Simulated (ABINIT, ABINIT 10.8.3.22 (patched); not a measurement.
## How slowly RPA converges: LiHF2 (R-3m)

Wanted: RPA correlation energy of LiHF2 (R-3m), with cost.

Program: ABINIT 10.8.3.22 (patched build). Level of theory: LDA and many-body steps on it, plane waves. Results are calculated unless marked as measured.

## Step 1: The starting structure

It takes space group R-3m (No. 166, trigonal). Conventional cell: a = 2.934 Å, b = 2.934 Å, c = 13.100 Å, α = 90.00°, β = 90.00°, γ = 120.00°. Nearest to Li lie 6 F at 1.99 Å. Nearest to H lie 2 F at 1.14 Å. Nearest to F lie 1 H at 1.14 Å and 3 Li at 1.99 Å. Farther neighbours and most contacts between anions are not listed.

The cell and positions are those that the Materials Project relaxed with its own functionals (PBE, PBE+U or r2SCAN), kept fixed.

## Step 2: Empty states on the mesh, 4×4×4 mesh, 116 bands

This step: ABINIT 10.8.3.22 (patched build); DFT, LDA, plane waves, norm-conserving pseudopotentials.

The sums over transitions need many empty states on a uniform mesh; this step solves for them.

run.abi reads:

```
acell 3*1.0 Angstrom
rprim 
  1.466983587415 0.846963369091 4.366688724100
  -1.466983587415 0.846963369091 4.366688724100
  0.000000000000 -1.693926738182 4.366688724100
ntypat 3
znucl 3 1 9
natom 4
typat 1 2 3 3
xred 
  0.000000000000 0.000000000000 0.000000000000
  0.500000000000 0.500000000000 0.500000000000
  0.413301880000 0.413301880000 0.413301880000
  0.586698120000 0.586698120000 0.586698120000
pp_dirpath "pseudos"
pseudos "Li.upf, H.upf, F.upf"
ecut 36
ngkpt 4 4 4
nshiftk 1
shiftk 0 0 0
kptopt 1
chksymbreak 0
iscf -2
irdden 1
istwfk *1
nband 116
nbdbuf 10
tolwfr 1e-09
nstep 60
prtvol 0
indata_prefix "in"
outdata_prefix "out"
tmpdata_prefix "tmp"
```

On the command line:

```bash
$ abinit run.abi > log
```

Numbers of over 12 decimals in the logs are rounded to 6 here.

Log:

```text
.Version 10.8.3.22 of ABINIT. v10.8.2 released Aug 2026.

 Symmetries : space group R-3 m (#166); Bravais hR (rhombohedral)
[... echo of the input left out ...]
== DATASET  1 ==================================================================
-   mpi_nproc: 1, omp_nthreads: -1 (-1 if OMP is not activated)

--- !DatasetInfo
iteration_state: {dtset: 1, }
dimensions: {natom: 4, nkpt: 13, mband: 116, nsppol: 1, nspinor: 1, nspden: 1, mpw: 2290, }
cutoff_energies: {ecut:  36.0, pawecutdg:  -1.0, }
electrons: {nelect:   1.80000000E+01, charge:   0.00000000E+00, occopt:   1.00000000E+00, tsmear:   1.00000000E-02, }

 Real(R)+Recip(G) space primitive vectors, cartesian coordinates (Bohr,Bohr^-1):
 R(1)=  2.7721972  1.6005288  8.2518458  G(1)=  0.1803623  0.1041323  0.0403950
 R(2)= -2.7721972  1.6005288  8.2518458  G(2)= -0.1803623  0.1041323  0.0403950
 R(3)=  0.0000000 -3.2010576  8.2518458  G(3)=  0.0000000 -0.2082645  0.0403950
 Unit cell volume ucvol=  2.1967972E+02 bohr^3
 Angles (23,13,12)=  3.65053538E+01  3.65053538E+01  3.65053538E+01 degrees

 getcut: wavevector=  0.0000  0.0000  0.0000  ngfft=  48  48  48
         ecut(hartree)=     36.000   => boxcut(ratio)=   2.00844

--- Pseudopotential description ------------------------------------------------
- Li Generated using ONCVPSP code by D. R. Hamann
-  3.00000   3.00000  180309                  znucl, zion, pspdat
12 -1012 1 -1 1944                            pspcod,pspxc,lmax,lloc,mmax
     nproj     2     2     0
  pspatm : epsatm=    2.61415252
         --- l  ekb(1:nproj) -->
             0   -4.854561   -1.448487
             1   -2.179236   -0.444438
 pspatm: atomic psp has been read  and splines computed

- H Generated using ONCVPSP code by D. R. Hamann
-  1.00000   1.00000  180309                  znucl, zion, pspdat
12 -1012 1 -1 1180                            pspcod,pspxc,lmax,lloc,mmax
     nproj     2     1     0
  pspatm : epsatm=    0.35439867
         --- l  ekb(1:nproj) -->
             0   -1.665338   -0.519510
             1   -0.275071
 pspatm: atomic psp has been read  and splines computed

- F Generated using ONCVPSP code by D. R. Hamann
-  9.00000   7.00000  201202                  znucl, zion, pspdat
12 -1012 2 -1 824                             pspcod,pspxc,lmax,lloc,mmax
     nproj     2     2     1
  pspatm : epsatm=    4.94580260
         --- l  ekb(1:nproj) -->
[...]
2   -2.364936
 pspatm: atomic psp has been read  and splines computed

--------------------------------------------------------------------------------

================================================================================
 prteigrs : about to open file out_EIG
 Non-SCF case, kpt    1 (  0.00000  0.00000  0.00000), residuals and eigenvalues=
  1.60E-10  4.71E-10  2.21E-11  3.67E-10  9.03E-11  4.60E-10  7.38E-10  3.99E-11
  3.97E-10  2.11E-11  1.19E-10  3.67E-10  8.65E-11  6.34E-11  2.19E-10  6.64E-11
  6.05E-10  1.48E-10  4.10E-11  4.64E-10  4.51E-11  1.71E-10  7.23E-11  1.98E-10
[...]
4.58E-06  2.39E-07  7.69E-04  7.83E-04
 -1.5451E+00 -8.6242E-01 -8.0642E-01 -3.1406E-01 -1.1654E-01 -1.1654E-01
 -1.1380E-01 -1.0904E-01 -1.0904E-01  1.9618E-01  3.6890E-01  5.1640E-01
  5.8138E-01  6.3051E-01  6.3051E-01  7.7187E-01  7.7187E-01  8.3396E-01
[...]
3.9458E+00  3.9458E+00  4.0107E+00  4.1488E+00  4.1514E+00  4.1514E+00
  4.3028E+00  4.3028E+00  4.3090E+00  4.3749E+00  4.3749E+00  4.4509E+00
  4.4515E+00  4.5138E+00
 prteigrs : prtvol=0 or 1, do not print more k-points.

--- !ResultsGS
iteration_state: {dtset: 1, }
comment   : Summary of ground state results
lattice_vectors:
- [  2.7721972,   1.6005288,   8.2518458, ]
- [ -2.7721972,   1.6005288,   8.2518458, ]
- [  0.0000000,  -3.2010576,   8.2518458, ]
lattice_lengths: [   8.85097,    8.85097,    8.85097, ]
lattice_angles: [ 36.505,  36.505,  36.505, ] # degrees, (23, 13, 12)
lattice_volume:   2.1967972E+02
convergence: {deltae:  0.000E+00, res2:  0.000E+00, residm:  9.976E-10, diffor:  0.000E+00, }
etotal    :  -5.70245306E+01
entropy   :   0.00000000E+00
fermie    :  -1.01567084E-01
cartesian_stress_tensor: null
pressure_GPa: null
xred      :
- [  0.0000E+00,   0.0000E+00,   0.0000E+00, Li]
- [  5.0000E-01,   5.0000E-01,   5.0000E-01,  H]
- [  4.1330E-01,   4.1330E-01,   4.1330E-01,  F]
- [  5.8670E-01,   5.8670E-01,   5.8670E-01,  F]
cartesian_forces: null
force_length_stats: {min: null, max: null, mean: null, }

 Integrated electronic density in atomic spheres:
 ------------------------------------------------
 Atom  Sphere_radius  Integrated_density
[...]
================================================================================

 ----iterations are completed or convergence reached----

 Mean square residual over all n,k,spin=   32.663E-11; max=  99.765E-11
 reduced coordinates (array xred) for    4 atoms
[...]
0.413301880000      0.413301880000      0.413301880000
       0.586698120000      0.586698120000      0.586698120000

 cartesian coordinates (angstrom) at end:
    1      0.000000     0.000000     0.000000
    2     -0.000000    -0.000000     6.550033
    3     -0.000000     0.000000     5.414282
    4     -0.000000     0.000000     7.685784
 length scales=  1.889726125908  1.889726125908  1.889726125908 bohr
              =  1.000000000000  1.000000000000  1.000000000000 angstroms
 prteigrs : about to open file out_EIG
 Eigenvalues (hartree) for nkpt=  13  k points:
 kpt#   1, nband=116, wtk=  0.01563, kpt=  0.0000  0.0000  0.0000 (reduced coord)
[...]
3.73338    3.74309    3.89748    3.89822    3.89822    3.93799    3.94581    3.94581
   4.01070    4.14882    4.15141    4.15141    4.30279    4.30279    4.30904    4.37487
   4.37487    4.45092    4.45146    4.51377
 prteigrs : prtvol=0 or 1, do not print more k-points.

== END DATASET(S) ==============================================================
================================================================================

 -outvars: echo values of variables after computation  --------
            nband         116
             nkpt          13
          spgroup         166
 [... the other variables as echoed above ...]

 Calculation completed.
```

It took 1.7 min on 1 MPI rank of Arm Neoverse V1, shared host; peak memory 0.11 GiB.

Numbers from this step:

| Quantity | Value |
| --- | --- |
| gap | 8.102 eV |
| k of the valence top | 0.5, 0.5, 0.5 |
| k of the conduction bottom | 0, 0, 0 |
| least direct gap | 8.305 eV |
| k points computed | 13 |
| lowest point of the top converged band, above the valence top | 115.2127 eV |

On this mesh the gap is 8.102 eV.

The density comes from a self-consistent run that is not shown.

## Step 3: RPA energy: 4×4×4 mesh, 24 bands, screening to 43.5 eV

The RPA dielectric matrix is built and inverted for each q.

This step: RPA screening on LDA, plane waves, norm-conserving pseudopotentials.

Changes to run.abi since step 2:

```diff
@@ -22,10 +22,15 @@
 chksymbreak 0
-iscf -2
-irdden 1
 istwfk *1
-nband 116
-nbdbuf 10
-tolwfr 1e-09
-nstep 60
-prtvol 0
+occopt 1
+irdwfk 1
+optdriver 3
+nband 24
+ecuteps 1.6
+inclvkb 2
+awtr 1
+symchi 1
+gwcalctyp 1
+nfreqre 0
+nfreqim 8
+gwrpacorr 1
 indata_prefix "in"
```

On the command line:

```bash
$ abinit run.abi > log
```

Log:

```text
.Version 10.8.3.22 of ABINIT. v10.8.2 released Aug 2026.

 Symmetries : space group R-3 m (#166); Bravais hR (rhombohedral)
[... echo of the input left out ...]
== DATASET  1 ==================================================================
-   mpi_nproc: 1, omp_nthreads: -1 (-1 if OMP is not activated)

--- !DatasetInfo
iteration_state: {dtset: 1, }
dimensions: {natom: 4, nkpt: 13, mband: 24, nsppol: 1, nspinor: 1, nspden: 1, mpw: 2290, }
cutoff_energies: {ecut:  36.0, pawecutdg:  -1.0, }
electrons: {nelect:   1.80000000E+01, charge:   0.00000000E+00, occopt:   1.00000000E+00, tsmear:   1.00000000E-02, }

 SCREENING: Calculation of the susceptibility and dielectric matrices

 Based on a program developped by R.W. Godby, V. Olevano, G. Onida, and L. Reining.
 Incorporated in ABINIT by V. Olevano, G.-M. Rignanese, and M. Torrent.
.Using double precision arithmetic ; gwpc =  8

[... cell and pseudopotentials left out ...]
--------------------------------------------------------------------------------

 ==== K-mesh for the wavefunctions ====
 Number of points in the irreducible wedge :    13
[... list of points left out ...]
 Together with 12 symmetry operations and time-reversal symmetry
 yields    64 points in the full Brillouin Zone.

 ==== Q-mesh for the screening function ====
 Number of points in the irreducible wedge :    13
[... list of points left out ...]
 Together with 12 symmetry operations and time-reversal symmetry
 yields    64 points in the full Brillouin Zone.

 setmesh: FFT mesh size selected  =    30x   30x   30
          total number of points  =        27000

 vcoul_init : cutoff-mode = AUXILIARY_FUNCTION
 q-points for optical limit:   1
     1)      0.000010    0.000020    0.000030

- screening: taking advantage of time-reversal symmetry
- Maximum band index for partially occupied states nbvw = 9
- Remaining bands to be divided among processors   nbcw = 15
- Number of bands treated by each node ~15

 Number of electrons calculated from density =   18.0000; Expected =   18.0000
 average of density, n =  0.081937
 r_s =    1.4283
 omega_plasma =   27.6119 [eV]

 calculating chi0 at frequencies [eV] :
  1    0.000000E+00    0.000000E+00
  2    0.000000E+00    1.343289E+03
  3    0.000000E+00    2.404413E+02
[...]
8    0.000000E+00    3.079585E+00
  9    0.000000E+00    5.512287E-01

--------------------------------------------------------------------------------
  q-point number  1        q = ( 0.000000, 0.000000, 0.000000) [r.l.u.]
--------------------------------------------------------------------------------
[... chi0 elements left out ...]
  [... further frequencies ...]

 For q-point:  0.000010 0.000020 0.000030
  dielectric constant =   1.8839
  dielectric constant without local fields =   1.9405

  Average fulfillment of the sum rule on Im[epsilon] for q-point    1 :     27.35  [%]
[... wings left out ...]
  q-point number  2        q = ( 0.250000, 0.000000, 0.000000) [r.l.u.]
--------------------------------------------------------------------------------
[... chi0 elements left out ...]
  [... further frequencies ...]

  Average fulfillment of the sum rule on Im[epsilon] for q-point    2 :     37.08  [%]

 [... 11 further q-points ...]
```

Wall time 24 s (1 MPI rank); peak memory 0.27 GiB.

This step gave:

```
ε∞ with local fields, on this mesh, along the program's q direction : 1.884
the same without local fields                                       : 1.940
plasma frequency                                                    : 27.61 eV
plane waves in the screening matrix                                 : 23
RPA correlation energy                                              : -2.869 eV
```

Local fields lower ε∞ by 3 %.

## Step 4: RPA energy: 4×4×4 mesh, 43 bands, screening to 70.7 eV

Changes to run.abi since step 3:

```diff
@@ -26,4 +26,4 @@
 optdriver 3
-nband 24
-ecuteps 1.6
+nband 43
+ecuteps 2.6
 inclvkb 2
```

On the command line:

```bash
$ abinit run.abi > log
```

Log:

```text
.Version 10.8.3.22 of ABINIT. v10.8.2 released Aug 2026.

 Symmetries : space group R-3 m (#166); Bravais hR (rhombohedral)
[... echo of the input left out ...]
== DATASET  1 ==================================================================
-   mpi_nproc: 1, omp_nthreads: -1 (-1 if OMP is not activated)

--- !DatasetInfo
iteration_state: {dtset: 1, }
dimensions: {natom: 4, nkpt: 13, mband: 43, nsppol: 1, nspinor: 1, nspden: 1, mpw: 2290, }
cutoff_energies: {ecut:  36.0, pawecutdg:  -1.0, }
electrons: {nelect:   1.80000000E+01, charge:   0.00000000E+00, occopt:   1.00000000E+00, tsmear:   1.00000000E-02, }

 SCREENING: Calculation of the susceptibility and dielectric matrices

 Based on a program developped by R.W. Godby, V. Olevano, G. Onida, and L. Reining.
 Incorporated in ABINIT by V. Olevano, G.-M. Rignanese, and M. Torrent.
.Using double precision arithmetic ; gwpc =  8

[... cell and pseudopotentials left out ...]
--------------------------------------------------------------------------------

 ==== K-mesh for the wavefunctions ====
 Number of points in the irreducible wedge :    13
[...]
- Number of bands treated by each node ~34

 Number of electrons calculated from density =   18.0000; Expected =   18.0000
 average of density, n =  0.081937
 r_s =    1.4283
 omega_plasma =   27.6119 [eV]

 calculating chi0 at frequencies [eV] :
  1    0.000000E+00    0.000000E+00
  2    0.000000E+00    1.343289E+03
  3    0.000000E+00    2.404413E+02
[...]
8    0.000000E+00    3.079585E+00
  9    0.000000E+00    5.512287E-01

--------------------------------------------------------------------------------
  q-point number  1        q = ( 0.000000, 0.000000, 0.000000) [r.l.u.]
--------------------------------------------------------------------------------
[... chi0 elements left out ...]
  [... further frequencies ...]

 For q-point:  0.000010 0.000020 0.000030
  dielectric constant =   1.9149
  dielectric constant without local fields =   2.0002

  Average fulfillment of the sum rule on Im[epsilon] for q-point    1 :     47.58  [%]
[... wings left out ...]
  q-point number  2        q = ( 0.250000, 0.000000, 0.000000) [r.l.u.]
--------------------------------------------------------------------------------
[... chi0 elements left out ...]
  [... further frequencies ...]

  Average fulfillment of the sum rule on Im[epsilon] for q-point    2 :     57.23  [%]

 [... 11 further q-points ...]
```

Wall time 70 s (1 MPI rank); peak memory 0.37 GiB.

Numbers from this step:

```
ε∞ with local fields, on this mesh, along the program's q direction : 1.915
the same without local fields                                       : 2.000
plasma frequency                                                    : 27.61 eV
plane waves in the screening matrix                                 : 41
RPA correlation energy                                              : -5.952 eV
```

## Step 5: RPA energy: 4×4×4 mesh, 72 bands, screening to 108.8 eV

Changes to run.abi since step 4:

```diff
@@ -26,4 +26,4 @@
 optdriver 3
-nband 43
-ecuteps 2.6
+nband 72
+ecuteps 4
 inclvkb 2
```

On the command line:

```bash
$ abinit run.abi > log
```

Log:

```text
.Version 10.8.3.22 of ABINIT. v10.8.2 released Aug 2026.

 Symmetries : space group R-3 m (#166); Bravais hR (rhombohedral)
[... echo of the input left out ...]
== DATASET  1 ==================================================================
-   mpi_nproc: 1, omp_nthreads: -1 (-1 if OMP is not activated)

--- !DatasetInfo
iteration_state: {dtset: 1, }
dimensions: {natom: 4, nkpt: 13, mband: 72, nsppol: 1, nspinor: 1, nspden: 1, mpw: 2290, }
cutoff_energies: {ecut:  36.0, pawecutdg:  -1.0, }
[...]
[... chi0 elements left out ...]
  [... further frequencies ...]

 For q-point:  0.000010 0.000020 0.000030
  dielectric constant =   1.9149
  dielectric constant without local fields =   2.0173

  Average fulfillment of the sum rule on Im[epsilon] for q-point    1 :     62.07  [%]
[... wings left out ...]
  q-point number  2        q = ( 0.250000, 0.000000, 0.000000) [r.l.u.]
--------------------------------------------------------------------------------
[... chi0 elements left out ...]
  [... further frequencies ...]

  Average fulfillment of the sum rule on Im[epsilon] for q-point    2 :     70.87  [%]

 [... 11 further q-points ...]
```

The job ended after 2.5 min (1 MPI rank; peak memory 0.57 GiB).

Numbers from this step:

```yaml
eps_infinity_with_local_fields_on_this_mesh_along_the_program_s_q_direction: 1.915
the_same_without_local_fields: 2.017
plasma_frequency: 27.61 eV
plane_waves_in_the_screening_matrix: 91
rpa_correlation_energy: -10.56 eV
```

## Step 6: RPA energy: 4×4×4 mesh, 106 bands, screening to 144.2 eV

Changes to run.abi since step 5:

```diff
@@ -26,4 +26,4 @@
 optdriver 3
-nband 72
-ecuteps 4
+nband 106
+ecuteps 5.3
 inclvkb 2
```

On the command line:

```bash
$ abinit run.abi > log
```

Log:

```text
.Version 10.8.3.22 of ABINIT. v10.8.2 released Aug 2026.

 Symmetries : space group R-3 m (#166); Bravais hR (rhombohedral)
[... echo of the input left out ...]
== DATASET  1 ==================================================================
-   mpi_nproc: 1, omp_nthreads: -1 (-1 if OMP is not activated)

--- !DatasetInfo
iteration_state: {dtset: 1, }
dimensions: {natom: 4, nkpt: 13, mband: 106, nsppol: 1, nspinor: 1, nspden: 1, mpw: 2290, }
cutoff_energies: {ecut:  36.0, pawecutdg:  -1.0, }
[...]
[... chi0 elements left out ...]
  [... further frequencies ...]

 For q-point:  0.000010 0.000020 0.000030
  dielectric constant =   1.9122
  dielectric constant without local fields =   2.0222

  Average fulfillment of the sum rule on Im[epsilon] for q-point    1 :     72.14  [%]
[... wings left out ...]
  q-point number  2        q = ( 0.250000, 0.000000, 0.000000) [r.l.u.]
--------------------------------------------------------------------------------
[... chi0 elements left out ...]
  [... further frequencies ...]

  Average fulfillment of the sum rule on Im[epsilon] for q-point    2 :     79.52  [%]

 [... 11 further q-points ...]
```

Elapsed: 5.5 min, on 1 MPI rank; peak memory 1.1 GiB.

Numbers from this step:

- ε∞ with local fields, on this mesh, along the program's q direction: 1.912
- the same without local fields: 2.022
- plasma frequency: 27.61 eV
- plane waves in the screening matrix: 129
- RPA correlation energy: -13.40 eV

## Step 7: RPA energy: 4×4×4 mesh, 43 bands, screening to 136.1 eV, 4 frequencies

Changes to run.abi since step 6:

```diff
@@ -26,4 +26,4 @@
 optdriver 3
-nband 106
-ecuteps 5.3
+nband 43
+ecuteps 5
 inclvkb 2
@@ -33,3 +33,3 @@
 nfreqre 0
-nfreqim 8
+nfreqim 4
 gwrpacorr 1
```

On the command line:

```bash
$ abinit run.abi > log
```

Log:

```text
.Version 10.8.3.22 of ABINIT. v10.8.2 released Aug 2026.

 Symmetries : space group R-3 m (#166); Bravais hR (rhombohedral)
[... echo of the input left out ...]
== DATASET  1 ==================================================================
-   mpi_nproc: 1, omp_nthreads: -1 (-1 if OMP is not activated)

--- !DatasetInfo
iteration_state: {dtset: 1, }
dimensions: {natom: 4, nkpt: 13, mband: 43, nsppol: 1, nspinor: 1, nspden: 1, mpw: 2290, }
cutoff_energies: {ecut:  36.0, pawecutdg:  -1.0, }
[...]
[... chi0 elements left out ...]
  [... further frequencies ...]

 For q-point:  0.000010 0.000020 0.000030
  dielectric constant =   1.9039
  dielectric constant without local fields =   2.0002

  Average fulfillment of the sum rule on Im[epsilon] for q-point    1 :     44.10  [%]
[... wings left out ...]
  q-point number  2        q = ( 0.250000, 0.000000, 0.000000) [r.l.u.]
--------------------------------------------------------------------------------
[... chi0 elements left out ...]
  [... further frequencies ...]

  Average fulfillment of the sum rule on Im[epsilon] for q-point    2 :     55.29  [%]

 [... 11 further q-points ...]
```

The job ended after 1.7 min (1 MPI rank; peak memory 0.49 GiB).

Numbers from this step:

```
ε∞ with local fields, on this mesh, along the program's q direction : 1.904
the same without local fields                                       : 2.000
plasma frequency                                                    : 27.61 eV
plane waves in the screening matrix                                 : 111
RPA correlation energy                                              : -8.571 eV
```

## Step 8: The rungs together

Times are wall times on 1 MPI rank of Arm Neoverse V1, shared host, good to a factor of about two.

```tsv
bands	cutoff (eV)	plane waves	frequencies	E_c (eV/atom)	time
24	43.5	23	8	-0.717	24 s
43	70.7	41	8	-1.488	70 s
72	108.8	91	8	-2.639	2.5 min
106	144.2	129	8	-3.350	5.5 min
43	136.1	111	4	-2.143	1.7 min
```

## Step 9: Outcome

```yaml
4x4x4_mesh_24_bands_screening_to_43p5_ev: -0.717 eV/atom
4x4x4_mesh_43_bands_screening_to_70p7_ev: -1.488 eV/atom
4x4x4_mesh_72_bands_screening_to_108p8_ev: -2.639 eV/atom
4x4x4_mesh_106_bands_screening_to_144p2_ev: -3.350 eV/atom
limit_by_the_two_highest_rungs: -4.70 eV/atom
```

Rows off the diagonal of bands and cutoff are checks and stay out of the ladder. The energy is still falling: −0.710 eV/atom over the last rung. A line in cutoff^(−3/2) puts the limit near -4.70 eV/atom, 40 % beyond the top rung; the pair below gives -3.91, so the estimate is rough. The value holds the valence electrons of these pseudopotentials alone, on one mesh; differences between structures converge far faster than the total.

[Paths, hosts, dates, memory and timing lines, banners, echoed tables and standing remarks are left out of the program output.]

[Logs are printed without paths, hosts, clocks, repeated set-up lines and the standing remarks that a program may print on its own settings, such as how far it seeks lower states.]

[Runs of the session that timed out or met a known fault of the program may be left out.]

[Hosts, paths, dates, database ids (printed as entryN), source tags and the programs' standing remarks are cut or masked in the printed files.]

[G0W0 gaps are taken among the corrected bands and points alone; a level outside them can change the order at an edge.]

[Where the unnamed code stands beside ABINIT at settings called matched, ABINIT's density can come from a denser mesh and the files from another edition; pairs whose starting gaps differed by over 0.03 eV were left out, so agreement reads better than it is.]
